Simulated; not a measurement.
# H_i (bond centre, by N) in GaN (F-43m), charge −1, part 2 of 2

How does the lattice of GaN (F-43m) respond to H_i (bond centre, by N) at charge −1, and which states lie at the filling edge? The model is a cell of 54 host atoms with 1 H put in.

Plane-wave PAW DFT, r2SCAN and HSE06; relaxation and single points of a defect supercell at fixed charge in a uniform background.

So far: The starting structure; Relaxing the atoms, r2SCAN; Levels and charges at this geometry.

## (3) Levels and charges at this geometry (continued)

Level of this step: plane-wave PAW DFT, r2SCAN; single point of a supercell at fixed charge in a uniform background; PAW set soft_1.

States next to the filling edge at the first k-point, on the run's own zero (eigenstates.tsv). The participation number counts the atoms that a state is spread over, of 55; bands count from 0.

```tsv
spin	band	energy (eV)	occupation	participation	largest share on	share
both	238	8.737	2.00	29.7	N40	0.07
both	239	8.934	2.00	35.6	N24	0.05
both	240	8.937	2.00	33.2	N22	0.07
both	241	9.351	2.00	35.3	N54	0.04
both	242	9.385	2.00	34.8	N24	0.04
both	243	12.079	2.00	36.6	H55	0.07
both	244	12.908	0.00	14.7	Ga33	0.16
both	245	13.904	0.00	51.7	Ga27	0.03
both	246	14.055	0.00	49.6	Ga33	0.04
both	247	14.082	0.00	49.7	Ga7	0.03
both	248	14.197	0.00	48.4	Ga5	0.03
```

Under r2SCAN at the first k-point of a 2×2×2 shifted mesh, the highest filled state is spread over 37 of 55 atoms, and the lowest empty one, 0.83 eV above it, is spread over 15 of 55 atoms.

## (4) Levels and charges at this geometry, HSE06

Exact exchange opens the gap and lessens the self-interaction that spreads bound carriers; this run is a single point, since a relaxation would cost many times more. This run also reports how far each state near the gap is spread.

qm1.hybm/input.yaml

```yaml
crystal:
  checkpoint: "../qm1.relax.run"
  host: checkpoint
total_charge: -1
basis:
  ecutwfc: 420
  xc_grid: 2
hamiltonian:
  xc: hse06
  pseudopotentials: { kind: paw, paw: { folder: soft_1 } }
kpoints:
  mp_grid: { grid: [2, 2, 2], shift: [0.5, 0.5, 0.5] }
scf:
  occupations: { method: fixed }
  max_iter: 60
output:
  forces: true
  charged_corrections:
    epsilon: 6.0
    static_epsilon: 10.56
    defect_position: [0.375, 0.541667, 0.375]
  eigenvalues: true
  eigenstates: { localisation: true }
checkpoint:
  write: "../qm1.hybm.run"
  compress: false
  write_wavefunctions: false
  write_every: 100000
```

On the command line:

```bash
> dft run input.yaml --threads 32 --pin off --max-ram 84787MiB --backend cuda --events-out ev --progress --plain --runs-dir out --max-vram 78GiB
```

Numbers of over 12 decimals in the logs are rounded to 6 here.

What it wrote:

```text
[...]
davidson cushion auto → on  (no smearing: the cushion is to keep the highest requested band from converging to the state above it; pin scf.eigensolver.cushion to override)
[...]
Crystal: 55 atoms, lattice volume = 614.353 Å³
Basis set: ecut = 420 eV, 12039 PW (Γ), exchange–correlation on 128×128×128 points (8 copies of the dense FFT grid, shifted against one another)
Bands: 299, of which v1, the nominal top of the filled ones, is band 244 counted from 1 (243 counted from 0)
Symmetry: 1 space group operations
[...]
k-points: 4 of 8 (time reversal used)
[...]
SCF iter   1: F=—  HF=-112550.318819 eV  |Δ(HF+E_count)|=         —  Δρ=1.09e-1  dr2=6.90e1  Hψ=3586
[...]
SCF iter   2: F=—  HF=-112537.262886 eV  |Δ(HF+E_count)|=    1.31e1  Δρ=6.48e-2  dr2=1.96e1  Hψ=3259
[...]
SCF 3 converged in 6 iterations: F = -112546.243902 eV  dr2 = 1.02e-8
[...]
hybrid outer 2: dexx = +2.693e-5 eV, tail = 6.44e-7 eV, Δε = 4.62e-3 eV (about 1.24e-4 eV left of the loop's levels), ΔF = 6.15e-3 eV/Å (tail 8.72e-4)
hybrid SCF converged: 2 outer / 15 inner (+12 warm-up), last move |dexx| = 2.69e-5 eV, tail = 6.44e-7 eV
Stability not checked: this state was not tested for a lower state beside it, because the functional holds exact exchange (a hybrid, or Hartree-Fock), whose exchange loop this test does not read (fock_operator; see scf.lower_state_search)
Free energy (F): -112546.243894 eV
[...]
Internal energy: -112546.243894 eV  (E = F + TS)
E sigma→0 (E₀):  -112546.243894 eV
Fermi energy:    12.685130 eV
[...]
--- Forces (eV/Å), atoms counted from 1 ---
  atom   1  Ga     0.00212030     0.01741970    -0.00082044
  atom   2  N      0.01071824    -0.01587858     0.01071646
  [... 4 atoms left out ...]
  [... 49 more lines of this table ...]
  max |Σ_I F_I| component: 1.78e-4 eV/Å
[...]
E_corr1          = +0.407697  (monopole, q²α_M/2εL)
[...]
--- Band table (eV) ---
[...]
```

Elapsed: 21 s, on 1 × NVIDIA GB200 with 32 threads of Arm Neoverse V2, shared host; peak memory 3.4 GiB.

Reading the cycles: dr2 is the Hartree energy of the density residual (eV), the measure of convergence; HF is the Harris–Foulkes estimate of the energy, which meets the free energy F at convergence.

Under HSE06 at a 2×2×2 shifted mesh the largest force component on this structure is 0.26 eV/Å, so it isn't at rest in these settings.

Under HSE06 at the first k-point of a 2×2×2 shifted mesh, the highest filled state is spread over 23 of 55 atoms, and the lowest empty one, 0.97 eV above it, is spread over 23 of 55 atoms.

From the caveats of place-levels on the HSE06 run of this state at a 2×2×2 shifted mesh, each cut to its opening words:

- charge −1: how wide its charge is, is not read beside other atoms or cores, and a band state would take no correction
- charge −1: a band-filling correction moves a carrier to the host's band edge, which changes its energy by -1.173 eV
- charge −1: the host's ions (past the first shell or, of a walk that freed a part, those that it held) aren't shown at rest: they stand up to 0.110 Å off their sites, 1.75 [...]
- charge −1: the far atoms show a dipole or second moment of the defect's charge, for which the correction takes or leaves out 0.088 eV: further moments aren't read, and [...]
- charge −1: its displacements don't fall off away from the defect: farther atoms stand 0.021 Å off the host's places

## (5) Results

| Item | Value |
| --- | --- |
| charge | −1 |
| total moment | none, the run has no spin polarisation |
| energy gained in the first finished relaxation of this state as set up | 11.39 eV, from the start as set up |
| largest displacement from the places given at the start (r2SCAN) | 0.59 Å |
| neighbours of H55 (r2SCAN) | N 1.05, Ga 1.71, Ga 2.23, Ga 2.23, Ga 2.23, N 2.93, N 2.93, N 2.94 Å |
| highest filled state at the first k-point (r2SCAN, 2×2×2 shifted mesh) | spread over 37 of 55 atoms |
| lowest empty state at the first k-point (r2SCAN, 2×2×2 shifted mesh) | 0.83 eV above it, spread over 15 of 55 atoms |
| highest filled state at the first k-point (HSE06, 2×2×2 shifted mesh) | spread over 23 of 55 atoms |
| lowest empty state at the first k-point (HSE06, 2×2×2 shifted mesh) | 0.97 eV above it, spread over 23 of 55 atoms |

**Reading.** At charge −1 the cell relaxes by 11.39 eV from its start (a figure that depends in part on that start) in its first finished relaxation; after the last one (r2SCAN) atoms stand up to 0.59 Å from the places given at the start; at the first k-point (r2SCAN, 2×2×2 shifted mesh) the highest filled state is spread over 37 of 55 atoms and the lowest empty one lies 0.83 eV above it. place-levels (HSE06) holds charge −1 at 0 μB, and puts (0/−1) at 3.07 eV (with band filling) (no change of the lowest state) above the valence top, with a gap of 3.00 eV. The energy fell by 11.392 eV from the randomly displaced start; against the sites as typed, N28 ends farthest off, by 0.59 Å, once the mean shift is taken out. Under r2SCAN at a 2×2×2 shifted mesh, the place-levels run that reads this state adds a band-filling term of -1.80 eV, which it does where it finds carriers beyond a band edge of the host. Under HSE06 at a 2×2×2 shifted mesh, the place-levels run that reads this state adds a band-filling term of -1.17 eV, which it does where it finds carriers beyond a band edge of the host. Keep in mind (r2SCAN results): r2SCAN makes the gap too small and tends to spread out bound carriers.

[Logs are printed without paths, hosts, clocks, repeated set-up lines and the standing remarks that a program may print on its own settings, such as how far it seeks lower states.]

[Hosts, paths, dates, database ids (printed as entryN), source tags and the programs' standing remarks are cut or masked in the printed files.]

[A defect's name tells the site on which it was built; relaxed atoms can leave that site.]

[For some hosts the program warned that the k-mesh of the response run may be too coarse for force constants and the static dielectric constant; such warnings are not shown here.]
